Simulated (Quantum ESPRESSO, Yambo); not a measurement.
# Excitons of GaN (F-43m): kernels and approximations, part 2 of 2

How far does the k mesh set the exciton binding of GaN (F-43m)?

Quantum ESPRESSO 7.5 and Yambo 5.3.0; PBE and many-body steps on it, plane waves. Known limits of the many-body steps: not at the basis limit; exchange with frozen shells missing; no spin-orbit coupling; bindings not settled in the k mesh.

So far. Step 13 (Empty states on the mesh, 8×8×8 mesh, 22 bands): On this mesh the gap is 1.759 eV. Step 15 (k mesh (8×8×8)): The lowest state lies at 1.754 eV, 0.265 eV under the direct gap.

## (16) Empty states on the mesh, 10×10×10 mesh, 22 bands

This step: Quantum ESPRESSO 7.5; DFT, PBE, plane waves, norm-conserving pseudopotentials.

The input, pw.in:

```
&control
  calculation = 'nscf'
  prefix = 'x'
  outdir = 'o'
  pseudo_dir = 'pseudo'
/
&system
  ibrav = 0
  nat = 2
  ntyp = 2
  ecutwfc = 72.0
  nbnd = 22
  force_symmorphic = .true.
/
&electrons
  conv_thr = 1e-9
  electron_maxstep = 80
  diago_full_acc = .true.
  diago_thr_init = 5e-6
/
ATOMIC_SPECIES
  Ga 69.723 Ga.upf
  N 14.007 N.upf
CELL_PARAMETERS angstrom
  0.0000000000 2.2535006075 2.2535006075
  2.2535006075 0.0000000000 2.2535006075
  2.2535006075 2.2535006075 0.0000000000
ATOMIC_POSITIONS crystal
  Ga 0.0000000000 0.0000000000 0.0000000000
  N 0.7500000000 0.7500000000 0.7500000000
K_POINTS automatic
  10 10 10 0 0 0
```

Launch:

```console
> OMP_NUM_THREADS=1 mpirun -n 4 pw.x -nk 4 -in pw.in > pw.out
```

Run time: 3.4 s. Hardware: 4 MPI ranks of Arm Neoverse V1, shared host; peak memory 0.16 GiB; 13 s of CPU time.

Numbers from this step:

| Item | Value |
| --- | --- |
| gap | 1.759 eV |
| k of the valence top | 0, 0, 0 |
| k of the conduction bottom | 0, 0, 0 |
| least direct gap | 1.759 eV |
| k points computed | 47 |
| lowest point of the top converged band, above the valence top | 29.20 eV |

On this mesh the gap is 1.759 eV.

## (17) Conversion and set-up

This step: Yambo 5.3.0; conversion and set-up on PBE, plane waves, norm-conserving pseudopotentials.

Launch:

```console
> (cd o/x.save; p2y > p2y.log; mv SAVE ../..); yambo > setup.log
```

## (18) k mesh (10×10×10)

This step: Bethe-Salpeter equation on PBE with a scissors shift, plane waves, norm-conserving pseudopotentials.

The input, bse14.in:

```
optics
bss
bse
em1s
dipoles
rim_cut
RandQpts= 1000000
RandGvec= 1 RL
Chimod= "HARTREE"
BSKmod= "SEX"
BSEmod= "resonant"
BSSmod= "h"
BSENGexx= 30 Ry
BSENGBlk= 4 Ry
% BSEQptR
 1 | 1 |
%
% BSEBands
 7 | 12 |
%
% BEnRange
 0 | 5 | eV
%
% BDmRange
 0.1 | 0.1 | eV
%
BEnSteps= 101
% BLongDir
 1 | 0 | 0 |
%
% BndsRnXs
 1 | 22 |
%
NGsBlkXs= 4 Ry
% LongDrXs
 1 | 1 | 1 |
%
% KfnQP_E
 0.26 | 1.0 | 1.0 |
%
BSHayTrs= -0.02
```

Launch:

```console
> OMP_NUM_THREADS=1 mpirun -n 4 yambo -F bse14.in -J bse14 -C bse14 > bse14.log
```

This step gave:

```
transitions in the window           : 9000
direct gap of the transition levels : 2.019 eV
```

Field along x; broadening 0.1 eV; transition window only. Limits: finite bands, cutoff and mesh; exchange with frozen shells missing; no spin-orbit coupling; exciton not shown settled in the k mesh. ε₂ against photon energy; read off at these points:

```tsv
photon energy (eV)	BSE	no electron-hole interaction
0.00	0.0534	0.0352
0.15	0.0581	0.0377
0.35	0.0657	0.0416
0.50	0.0730	0.0451
0.70	0.0858	0.0510
0.85	0.0991	0.0567
1.05	0.126	0.0672
1.20	0.161	0.0786
1.40	0.260	0.104
1.55	0.485	0.142
1.70	1.46	0.230
1.90	1.49	0.806
2.05	0.611	1.68
2.25	0.546	0.415
2.40	0.842	0.303
2.60	3.28	0.396
2.70	6.58	0.580
2.75	5.50	0.759
2.95	1.40	3.65
3.10	1.56	1.71
3.30	2.07	0.961
3.45	1.93	1.92
3.60	3.64	1.06
3.80	1.81	2.15
3.95	3.52	1.19
4.05	6.44	0.955
4.15	4.28	1.21
4.30	3.26	3.07
4.40	4.48	2.51
4.50	3.01	2.13
4.65	3.17	3.11
4.75	5.32	2.60
4.85	4.01	1.72
5.00	5.28	2.76
```

The window of bands is narrower than in the first exciton run, so this row is not like for like with it.

The program warns that the window of bands cuts a degenerate level, which breaks the symmetry of states and spectrum.

## (19) The runs together

```tsv
run	mesh	transitions	broadening (eV)	direct gap (eV)	lowest state (eV)	binding (eV)	mesh cell's term (eV)	tallest peak (eV)	height
excitons	6×6×6	3240	0.1	2.019	1.695	0.324	0.367	5.05	18.2
levels from G0W0	6×6×6	3240	0.1	2.018	1.695	0.323	0.367	5.50	17.1
triplet (no exchange term)	6×6×6	3240	0.1	2.019	1.675	0.344	0.367	-	-
beyond Tamm-Dancoff	6×6×6	1944	0.1	2.019	1.693	0.326	0.367	5.05	16.6
finite momentum (q 2)	6×6×6	2592	0.1	-	1.964	-	-	3.95	6.23
finite momentum (q 3)	6×6×6	2592	0.1	-	2.441	-	-	-	-
RPA with local fields (no direct term)	6×6×6	3240	0.1	2.019	-	-	-	6.70	10.6
k mesh (8×8×8)	8×8×8	7680	0.1	2.019	1.754	0.265	0.303	-	-
k mesh (10×10×10)	10×10×10	9000	0.1	2.019	-	-	-	2.70	6.58
```

## (20) What came out

| Item | Value |
| --- | --- |
| excitons | lowest state 1.695 eV (not settled in the k mesh) |
| levels from G0W0 | lowest state 1.695 eV (not settled in the k mesh) |
| triplet (no exchange term) | lowest state 1.675 eV (not settled in the k mesh) |
| beyond Tamm-Dancoff | lowest state 1.693 eV (not settled in the k mesh) |
| finite momentum (q 2) | lowest state 1.964 eV (not settled in the k mesh) |
| finite momentum (q 3) | lowest state 2.441 eV (not settled in the k mesh) |
| RPA with local fields (no direct term) | tallest peak 6.7 eV |
| k mesh (8×8×8) | lowest state 1.754 eV (not settled in the k mesh) |
| k mesh (10×10×10) | tallest peak 2.7 eV |

In words: On the 6×6×6 mesh the lowest exciton lies at 1.695 eV, 0.324 eV below the direct gap; one cell of the mesh carries a screened Coulomb term of 0.37 eV, so this binding is not shown settled. Levels from G0W0, against «excitons (6×6×6)»: the lowest state stays within 0.01 eV (keys changed: BEnRange, BEnSteps and KfnQP_E). Triplet (no exchange term), against «excitons (6×6×6)»: the lowest state moves by −0.020 eV (keys changed: BSENGexx, BEnRange and BEnSteps). Triplets are dark. Beyond Tamm-Dancoff, against «excitons (6×6×6)»: the lowest state stays within 0.01 eV (keys changed: BSEBands, BSEmod, BEnRange, BEnSteps and the band window). Finite momentum (q 2), against «excitons (6×6×6)»: the lowest state moves by +0.269 eV (keys changed: BSEBands, BSEQptR, BEnRange, BEnSteps and the band window). Finite momentum (q 3), against «excitons (6×6×6)»: the lowest state moves by +0.746 eV (keys changed: BSEBands, BSEQptR, BEnRange, BEnSteps and the band window). RPA with local fields (no direct term), against «excitons (6×6×6)»: the tallest peak goes from 5.05 eV to 6.70 eV (keys changed: BSKmod, BSSmod and BSHayTrs). k mesh (8×8×8), against «excitons (6×6×6)»: the lowest state moves by +0.059 eV (keys changed: BndsRnXs, NGsBlkXs, BSENGBlk, BEnRange, BEnSteps and the mesh). A rigid shift treats all transitions alike. In the G0W0 table the openings from the upper filled bands to the empty bands at the same k run from +0.10 to +2.19 eV (median +1.27), where the shift is +0.26 eV, so peaks stand off by such differences. Lines within a few meV of each other can be one level split by numerical noise, or distinct levels. Screening is static and electronic alone, and only transitions inside the band window count. The norm-conserving file of at least one element keeps a d shell over frozen s and p shells of the same row. Exchange with those shells is missing from the self-energy, an error of 0.3 to 0.9 eV in cases checked, whose sign depends on which edge lies on those atoms. The many-body steps are scalar-relativistic: spin-orbit coupling is not in them.

[Paths, hosts, dates, memory and timing lines, banners, echoed tables and standing remarks are left out of the program output.]

[Logs are printed without paths, hosts, clocks, repeated set-up lines and the standing remarks that a program may print on its own settings, such as how far it seeks lower states.]

[Runs of the session that timed out or met a known fault of the program may be left out.]

[Hosts, paths, dates, database ids (printed as entryN), source tags and the programs' standing remarks are cut or masked in the printed files.]
